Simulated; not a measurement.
Records of electronic-structure calculations.

## BePd (Pm-3m): from the cell to its phonons

The structure is cubic, space group Pm-3m (No. 221). The conventional cell has a = 2.812 Å, b = 2.812 Å, c = 2.812 Å, α = 90.00°, β = 90.00°, γ = 90.00°. Nearest to Be lie 8 Pd at 2.44 Å. Nearest to Pd lie 8 Be at 2.44 Å. Farther neighbours are not listed.

* method: DFT r2SCAN, scalar-relativistic, plane waves, PAW
* program: unnamed code
* settings of one run: cutoff 500 eV, 16×16×16 k-mesh, 4×4×4 q-mesh, Methfessel-Paxton occupations, smearing width 0.15 eV
* cost: 2 runs, 23 min in all on 4 threads of Arm Neoverse V2, shared host (the runs of this entry)
* notes: With no gap, or one that is small against the smearing, the frequencies hang on the k mesh and the smearing, most of all near Kohn anomalies. These are harmonic frequencies at zero temperature: anharmonic shifts, linewidths and thermal expansion are left out.
* space group (within 0.01 Å): Pm-3m
* volume per atom: 11.1 Å³
* electronic character: no gap on this mesh
* highest optical mode at the zone centre (no LO-TO term): 372 cm⁻¹
* lowest optical zone-centre mode: 372 cm⁻¹
* lowest mode on the q mesh (acoustic modes at Γ apart): 79.1 cm⁻¹
* highest frequency on the path or at a solved wavevector: 451 cm⁻¹
* zero-point energy per atom: 49.4 meV
* heat capacity at 300 K: 21.4 J/(mol atoms K)
* vibrational entropy at 300 K: 24.4 J/(mol atoms K)
* Debye temperature (second moment): 548 K
* imaginary modes on the 4×4×4 q mesh: none

The structure is a minimum as far as tested: no mode is imaginary at the 10 irreducible wavevectors of the 4×4×4 mesh, and the softest away from the acoustic zeros lies at 79 cm⁻¹. The optical modes at Γ form one degenerate level at 372 cm⁻¹.

[Hosts, paths, dates, database ids (printed as entryN), source tags and the programs' standing remarks are cut or masked in the printed files.]
